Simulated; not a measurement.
# MgO (Periclase, Fm-3m) under uniaxial strain along [110], part 2 of 3

Wanted: the shifts of the zone-centre modes of MgO (Periclase, Fm-3m) with strain.

DFT LDA, scalar-relativistic, plane waves, PAW; PAW set soft_1.

So far. Step 3 (Tight relaxation): The forces vanish by symmetry and the pressure is -0.010 GPa, within the tolerances set. The cell now holds 9.00 Å³/atom.

The database entry behind the starting cell differs from later determinations by our own check (about 0.1 % long), so it need not match the best structure at ambient conditions.

## 4. Modes at rest

The modes at rest are the reference of the series, and the response to a field gives the dielectric tensor and the Born charges.

Input file input.yaml:

```yaml
crystal:
  lattice:
    - [0.0, 2.0803230023, 2.0803230023]
    - [2.0803230023, 0.0, 2.0803230023]
    - [2.0803230023, 2.0803230023, 0.0]
  atoms:
    - { symbol: O, position: [0.5, 0.5, 0.5] }
    - { symbol: Mg, position: [0.0, 0.0, 0.0] }
kpoints:
  mp_grid: { grid: [12, 12, 12] }
hamiltonian:
  xc: lda
  pseudopotentials: { kind: paw, paw: { folder: soft_1 }, xc_functional: pbe }
scf:
  occupations: { method: fixed }
output:
  eigenvalues: true
phonons:
  method: dfpt
  dielectric: true
  rigid_motions: translations
```

Command:

```
dft run input.yaml --threads 4 --pin off --max-ram 10240MiB --backend cpu --events-out ev --progress --plain --runs-dir out
```

Numbers of over 12 decimals in the logs are rounded to 6 here.

The program printed:

```text
[...]
Crystal: 2 atoms, lattice volume = 18.006 Å³
Basis set: ecut = 420 eV, 339 PW (Γ), exchange–correlation on 40×40×40 points (8 copies of the dense FFT grid, shifted against one another)
Bands: 12, of which v1, the nominal top of the filled ones, is band 8 counted from 1 (7 counted from 0)
Symmetry: 48 space group operations
k-points: 163 of 1728 (irreducible under 8 space group operations, time reversal used)
[...]
SCF iter   1: F=—  HF=-2460.106143 eV  |F-HF|=—  |Δ(HF+E_count)|=         —  Δρ=6.81e-2  dr2=4.35e-1  ethr=3.10e-3  ⟨swp⟩=4.5  Hψ=10487  notcnv=0  defer=200
[...]
SCF iter   8: F=-2460.062320 eV  HF=-2460.062320 eV  |F-HF|=2.27e-11  |Δ(HF+E_count)|=  3.53e-10  Δρ=4.63e-7  dr2=2.13e-11  ethr=1.00e-12  ⟨swp⟩=7.1  Hψ=10568  notcnv=0
SCF 1 converged in 8 iterations: F = -2460.062320 eV  dr2 = 2.13e-11
[...]
NSCF: frozen V_eff on 1 k-points
DFPT response loops at Γ: preconditioner auto → none (the input reference at scf.mixing.eps_inf says where Resta's filter doesn't serve); β = 0.50; Broyden in place of MSR1
SCF converged after 8 iterations
Free energy (F): -2460.062320 eV
[...]
Internal energy: -2460.062320 eV  (E = F + TS)
E sigma→0 (E₀):  -2460.062320 eV
Fermi energy:    8.145259 eV
[...]
--- Band table (eV; the first three rows and the last of 163) ---
  k-point 0: bands = [... 4 lower, -9.0479, 8.1453, 8.1453, 8.1453, 13.1742, 23.8869, 23.8869, 23.8869]
  k-point 1: bands = [... 4 lower, -8.9631, 7.6668, 8.0943, 8.0943, 13.6220, 22.9365, 24.0645, 24.0645]
  k-point 2: bands = [... 4 lower, -8.7228, 6.5945, 7.9581, 7.9581, 14.5718, 21.5822, 24.4898, 24.4898]
  k-point 162: bands = [... 4 lower, -7.2430, 5.0450, 5.0450, 6.2762, 19.8489, 19.8489, 20.4674, 23.8945]
--- Phonons (Γ-DFPT): 2 representative perturbations + reference, on 163 of 1728 k-points (Σ response iterations 6) ---
  k mesh reduced under 8 symmetry operations, with k and −k counted as one. Each operation leaves every solved perturbation unchanged. A smaller set is not considered because the run solves the response to a homogeneous field
  ASR residual: 2.349e-4 → 0.000e0 eV/Å²; symmetrization residual: 5.976e-7 eV/Å²
  ASR residual per site (eV/Å²): 2.35e-4 2.10e-4
  Γ frequencies (cm⁻¹): 0.00 0.00 0.00 407.06 407.06 407.06
  ε∞ (high-frequency dielectric tensor):
        3.183035     0.000000     0.000000
        0.000000     3.183035    -0.000000
        0.000000     0.000000     3.183035
  ε⁰ (static dielectric tensor: ions relaxed, cell fixed):
        9.804076    -0.000000     0.000000
       -0.000000     9.804076    -0.000000
        0.000000    -0.000000     9.804076
  ε⁰ − ε∞ (ionic part):
        6.621041    -0.000000     0.000000
       -0.000000     6.621041    -0.000000
        0.000000    -0.000000     6.621041
  softest optical mode at Γ: 407.06 cm⁻¹; the repairs (sum rule, projections) moved no ω² at Γ by more than (2.01 cm⁻¹)²
  Born effective charges Z* (e; rows j = field, columns β = displacement):
    site 0:
        -1.96809    0.00000   -0.00000
         0.00000   -1.96809   -0.00000
         0.00000    0.00000   -1.96809
    site 1:
         1.96809   -0.00000    0.00000
         0.00000    1.96809    0.00000
         0.00000   -0.00000    1.96809
  Z* charge neutrality: 1.164e-5 e pre-enforcement
  k-mesh period / interband length: 35.3 Å / 1.40 Å = 25.24 at k = (0.0000, 0.0000, 0.0000), direct gap 5.029 eV — 14 or more, which is no proof of convergence
  optical modes at Γ without the LO–TO term, one row a degenerate level:
      ω (cm⁻¹)  modes    IR ((D/Å)²/amu)
        407.06      3            27.7864
  optical modes at Γ + LO–TO along q̂ = [1.0000, 0.0000, 0.0000]:
      ω (cm⁻¹)  modes    IR ((D/Å)²/amu)
        407.06      2            18.5243
        714.40      1             9.2621
  optical modes at Γ + LO–TO along q̂ = [0.0000, 1.0000, 0.0000]:
      ω (cm⁻¹)  modes    IR ((D/Å)²/amu)
        407.06      2            18.5243
        714.40      1             9.2621
  optical modes at Γ + LO–TO along q̂ = [0.0000, 0.0000, 1.0000]:
      ω (cm⁻¹)  modes    IR ((D/Å)²/amu)
        407.06      2            18.5243
        714.40      1             9.2621
```

Wall time 3.5 s (4 threads of Arm Neoverse V2, shared host); peak memory 0.37 GiB.

Numbers from this step:

```
sum-rule residual before enforcement                    : 2.35e-4 eV/Å²
miss of the charge sum rule                             : 1.16e-5 e
point group                                             : m-3m
highest optical mode at the zone centre (no LO-TO term) : 407.1 cm⁻¹
lowest optical zone-centre mode                         : 407.1 cm⁻¹
mean high-frequency dielectric constant                 : 3.183
largest Born charge (third of the trace)                : -1.968 e
mean static dielectric constant                         : 9.804
top of the zone-centre spectrum with the field          : 714.4 cm⁻¹
```

Without the LO-TO term. Patterns of degenerate modes are one choice out of their space. The modes at Γ (shares of kinetic energy by element, %):

| mode | frequency (cm⁻¹) | symmetry | O % | Mg % |
| --- | --- | --- | --- | --- |
| 1 | 0.0 | acoustic | 40 | 60 |
| 2 | 0.0 | acoustic | 40 | 60 |
| 3 | 0.0 | acoustic | 40 | 60 |
| 4 | 407.1 | T1u | 60 | 40 |
| 5 | 407.1 | T1u | 60 | 40 |
| 6 | 407.1 | T1u | 60 | 40 |

Displacements in mode 6 (407.1 cm⁻¹), the largest set to 1:
```
O1   0.00  0.00  1.00
Mg2  0.00  0.00 -0.66
```

Optical modes at the zone centre, without and with the macroscopic field of the longitudinal modes; each column is sorted by frequency, so a row need not hold one and the same mode. Modes with and without the field, by row:

| rank among optical modes | no field (cm⁻¹) | q along (1, 0, 0) (cm⁻¹) |
| --- | --- | --- |
| 1 | 407.1 | 407.1 |
| 2 | 407.1 | 407.1 |
| 3 | 407.1 | 714.4 |

Born charge (rows field, columns displacement) (e), principal values of the symmetric part by kind of site:

| atom | atoms with these values | low | middle | high | mean |
| --- | --- | --- | --- | --- | --- |
| O1 | 1 | -1.97 | -1.97 | -1.97 | -1.97 |
| Mg2 | 1 | 1.97 | 1.97 | 1.97 | 1.97 |

In full for Mg2:

```
1.97 0.00 0.00
0.00 1.97 0.00
0.00 0.00 1.97
```

High-frequency dielectric tensor:

```
3.18 0.00 0.00
0.00 3.18 0.00
0.00 0.00 3.18
```

Static dielectric tensor (ions relaxed, fixed cell):

```
9.80 0.00 0.00
0.00 9.80 0.00
0.00 0.00 9.80
```

Transverse modes. Lines of the infrared spectrum (strongest = 100):

| position (cm⁻¹) | label | relative intensity |
| --- | --- | --- |
| 407 | T1u | 100 |

Before it was imposed, the acoustic sum rule was missed by 2.3e-4 eV/Å² and the charge sum rule by 1.2e-5 e. Small misses are needed for a sound result but don't prove that mesh and cutoff are converged. The lowest optical mode is real, 407 cm⁻¹.

## 5. A member of the series: uniaxial strain of +4 % along [110]

The cell takes a uniaxial strain of +4 % along [110]. The strained length and the angles are held, while the rest of the cell and the atoms relax.

input.yaml, the sections that differ from step 4:

```yaml
crystal:
  lattice:
    - [0.0435972049, 2.1199387175, 2.0630500284]
    - [2.1199387175, 0.0435972049, 2.0630500284]
    - [2.1635359223, 2.1635359223, -1.0e-10]
  atoms:
    - { symbol: O, position: [0.5, 0.5, 0.5] }
    - { symbol: Mg, position: [0.0, 0.0, 0.0] }
  conventional_axes: [[0, 0, 1], [1, -1, 0], [1, 1, -1]]
output:
  forces: true
  stress: true
  eigenvalues: true
relax:
  adjacent_minimum: "off"
  f_tol: 0.001
  max_steps: 60
  cell: { stress_tol: 0.01, fix: [a, angles] }
# kpoints, hamiltonian, scf: as in step 4
# phonons: removed
```

The program printed:

```text
[...]
Crystal: 2 atoms, lattice volume = 18.535 Å³
Basis set: ecut = 420 eV, 343 PW (Γ)
Bands: 12, of which v1, the nominal top of the filled ones, is band 8 counted from 1 (7 counted from 0)
Symmetry: 8 space group operations
[...]
k-points: 280 of 1728
[...]
k-point 279: bands = [... 4 lower, -7.5329, 3.7409, 6.1119, 6.6139, 16.3820, 17.8206, 21.0835, 25.9832]
--- Relaxed structure (5 steps of the walk, 5 accepted, 2 SCFs on fresh bases) ---
[...]
cell:  # Å, volume = 18.4766 Å³
    - [0.043946, 2.119590, 2.057198]
    - [2.119590, 0.043946, 2.057198]
    - [2.1635359223, 2.1635359223, -1.0243543561920049e-10]
  atoms:
    - { symbol: O, position: [0.500000, 0.500000, 0.500000] }
    - { symbol: Mg, position: [0, 0, 0] }
[key lines of the parts left out:]
SCF converged after 5 iterations
Free energy (F): -2460.035148 eV
Fermi energy:    7.997305 eV
P = ⅓ Tr σ = -3.9008 GPa (-39.008 kbar)
```

Wall time 5.9 s (4 threads); peak memory 0.34 GiB; 22 s of CPU time.

Relaxation path:

| step | energy less that of the first step (eV) | largest force component (eV/Å) | pressure (GPa) | volume (Å³) |
| --- | --- | --- | --- | --- |
| 1 | 0.0000 | 0.0000 | -4.44 | 18.54 |
| 2 | -0.0002 | 0.0000 | -4.22 | 18.51 |
| 3 | -0.0004 | 0.0000 | -3.89 | 18.48 |
| 4 | -0.0004 | 0.0000 | -3.90 | 18.48 |
| 5* | -0.0002 | 0.0000 | -3.92 | 18.48 |
| 6 | -0.0002 | 0.0000 | -3.90 | 18.48 |
| 7* | -0.0002 | 0.0000 | -3.90 | 18.48 |

Relaxation steps marked * repeat the geometry before them on a plane-wave basis chosen anew for their cell, so energy and pressure can jump there.

Forces are held to the 8 operations that the run works with; a distortion that breaks them can't arise in this run.

| conventional cell, symmetrised | before | after | change |
| --- | --- | --- | --- |
| a (Å) | 2.936 | 2.935 | -0.0 % |
| b (Å) | 3.060 | 3.060 | -0.0 % |
| c (Å) | 4.126 | 4.114 | -0.3 % |
| volume (Å³/atom) | 9.27 | 9.24 | -0.3 % |

The relaxed structure:

```xyz
2
Lattice="0.0439 2.1196 2.0572 2.1196 0.0439 2.0572 2.1635 2.1635 0.0000" Properties=species:S:1:pos:R:3 pbc="T T T"
O     2.1635    2.1635    2.0572
Mg    0.0000    0.0000    0.0000
```

This step gave:

```yaml
pressure: -3.901 GPa
gap_on_the_k_mesh: 4.568 eV
volume_per_atom: 9.238 Å³
```

The forces vanish by symmetry.

## 6. Modes of this member: uniaxial strain of +4 % along [110]

The zone-centre modes follow for uniaxial strain of +4 % along [110].

input.yaml, the sections that differ from step 5:

```yaml
crystal:
  lattice:
    - [0.0439456504, 2.119590272, 2.0571980561]
    - [2.119590272, 0.0439456504, 2.0571980561]
    - [2.1635359223, 2.1635359223, -1.0e-10]
  atoms:
    - { symbol: O, position: [0.5, 0.5, 0.5] }
    - { symbol: Mg, position: [0.0, 0.0, 0.0] }
output:
  eigenvalues: true
phonons:
  method: dfpt
# kpoints, hamiltonian, scf: as in step 5
# relax: removed
```

The program printed:

```text
zone centre: on kpoints.mp_grid the ground state, and the responses unless they are solved on pairs of k-points, stand on 476 of the mesh's 1728 k-points, reduced under 4 symmetry operations, with k and −k counted as one. Each operation leaves every solved displacement unchanged or reverses it
[...]
Crystal: 2 atoms, lattice volume = 18.477 Å³
Basis set: ecut = 420 eV, 343 PW (Γ), exchange–correlation on 48×48×48 points (8 copies of the dense FFT grid, shifted against one another)
Bands: 12, of which v1, the nominal top of the filled ones, is band 8 counted from 1 (7 counted from 0)
Symmetry: 8 space group operations
k-points: 476 of 1728 (irreducible under 4 space group operations)
[...]
SCF iter   1: F=—  HF=-2460.083879 eV  |F-HF|=—  |Δ(HF+E_count)|=         —  Δρ=6.83e-2  dr2=4.46e-1  ethr=3.10e-3  ⟨swp⟩=4.5  Hψ=30645  notcnv=0  defer=579
[...]
SCF iter   8: F=-2460.035149 eV  HF=-2460.035149 eV  |F-HF|=4.55e-12  |Δ(HF+E_count)|=  5.55e-11  Δρ=2.23e-7  dr2=4.68e-12  ethr=1.00e-12  ⟨swp⟩=7.3  Hψ=31603  notcnv=0
SCF 1 converged in 8 iterations: F = -2460.035149 eV  dr2 = 4.68e-12
[...]
SCF converged after 8 iterations
Free energy (F): -2460.035149 eV
[...]
Internal energy: -2460.035149 eV  (E = F + TS)
E sigma→0 (E₀):  -2460.035149 eV
Fermi energy:    7.997307 eV
[...]
--- Band table (eV; the first three rows and the last of 476) ---
  k-point 0: bands = [... 4 lower, -9.2349, 7.7015, 7.7689, 7.9973, 12.5652, 22.7510, 23.6697, 23.9269]
  k-point 1: bands = [... 4 lower, -9.1565, 7.2494, 7.7071, 7.9460, 13.0142, 22.1454, 23.6051, 24.0815]
  k-point 2: bands = [... 4 lower, -8.9345, 6.1977, 7.5988, 7.8096, 13.9726, 20.9516, 23.9930, 24.4158]
  k-point 475: bands = [... 4 lower, -7.5328, 3.7409, 6.1119, 6.6139, 16.3820, 17.8206, 21.0835, 25.9832]
[...]
ASR residual: 1.425e-4 → 0.000e0 eV/Å²; symmetrization residual: 9.209e-7 eV/Å²
  ASR residual per site (eV/Å²): 1.42e-4 5.16e-5
  Γ frequencies (cm⁻¹): 0.00 0.00 0.00 345.74 346.60 450.63
  non-analytic LO–TO correction: not included (Born effective charges unavailable; polar crystals: no LO–TO splitting at Γ)
```

Elapsed: 8.3 s, on 4 threads; peak memory 0.52 GiB.

Numbers from this step:

- sum-rule residual before enforcement: 1.42e-4 eV/Å²
- point group: mmm
- highest optical mode at the zone centre (no LO-TO term): 450.6 cm⁻¹
- lowest optical zone-centre mode: 345.7 cm⁻¹

Without the LO-TO term. Patterns of degenerate modes are one choice out of their space. The modes at Γ (shares of kinetic energy by element, %):

| mode | frequency (cm⁻¹) | symmetry | O % | Mg % |
| --- | --- | --- | --- | --- |
| 1 | 0.0 | acoustic | 40 | 60 |
| 2 | 0.0 | acoustic | 40 | 60 |
| 3 | 0.0 | acoustic | 40 | 60 |
| 4 | 345.7 | B3u | 60 | 40 |
| 5 | 346.6 | B2u | 60 | 40 |
| 6 | 450.6 | B1u | 60 | 40 |

Displacements in mode 4 (345.7 cm⁻¹), the largest set to 1:
```
O1  -1.00  1.00  0.00
Mg2  0.66 -0.66  0.00
```

Displacements in mode 5 (346.6 cm⁻¹), the largest set to 1:
```
O1   1.00  1.00  0.00
Mg2 -0.66 -0.66  0.00
```

Without the LO-TO term the lowest optical mode is real, 346 cm⁻¹, and the highest lies at 450.6 cm⁻¹.

Between step 4 and this run (strain 4 %) the value for the highest optical mode at the zone centre (no LO-TO term) moves from 407 cm⁻¹ to 451 cm⁻¹ (+11 %).

## 7. A member of the series: uniaxial strain of -4 % along [110]

The cell takes a uniaxial strain of -4 % along [110]. The strained length and the angles are held, while the rest of the cell and the atoms relax.

input.yaml, the sections that differ from step 6:

```yaml
crystal:
  lattice:
    - [-0.0450489884, 2.0421590706, 2.0964745434]
    - [2.0421590706, -0.0450489884, 2.0964745434]
    - [1.9971100823, 1.9971100823, 0.0]
  atoms:
    - { symbol: O, position: [0.5, 0.5, 0.5] }
    - { symbol: Mg, position: [0.0, 0.0, 0.0] }
  conventional_axes: [[0, 0, 1], [1, -1, 0], [1, 1, -1]]
output:
  forces: true
  stress: true
  eigenvalues: true
relax:
  adjacent_minimum: "off"
  f_tol: 0.001
  max_steps: 60
  cell: { stress_tol: 0.01, fix: [a, angles] }
# kpoints, hamiltonian, scf: as in step 6
# phonons: removed
```

The program printed:

```text
[...]
Crystal: 2 atoms, lattice volume = 17.478 Å³
Basis set: ecut = 420 eV, 335 PW (Γ)
Bands: 12, of which v1, the nominal top of the filled ones, is band 8 counted from 1 (7 counted from 0)
Symmetry: 8 space group operations
[...]
k-points: 280 of 1728
[...]
k-point 279: bands = [... 4 lower, -7.1047, 4.0369, 6.8346, 7.4282, 17.4634, 19.1706, 21.7880, 27.8168]
--- Relaxed structure (5 steps of the walk, 5 accepted, 2 SCFs on fresh bases) ---
[...]
cell:  # Å, volume = 17.5451 Å³
    - [-0.046552, 2.043662, 2.101518]
    - [2.043662, -0.046552, 2.101518]
    - [1.997110, 1.997110, 4.7630284499533755e-11]
  atoms:
    - { symbol: O, position: [0.5, 0.5, 0.500000] }
    - { symbol: Mg, position: [0, 0, 0] }
[key lines of the parts left out:]
SCF converged after 4 iterations
Free energy (F): -2460.029606 eV
Fermi energy:    8.669407 eV
P = ⅓ Tr σ = 5.0156 GPa (50.156 kbar)
```

Wall time 5.2 s (4 threads); peak memory 0.33 GiB.

(Continued in part 3 of 3.)

[Logs are printed without paths, hosts, clocks, repeated set-up lines and the standing remarks that a program may print on its own settings, such as how far it seeks lower states.]

[Hosts, paths, dates, database ids (printed as entryN), source tags and the programs' standing remarks are cut or masked in the printed files.]
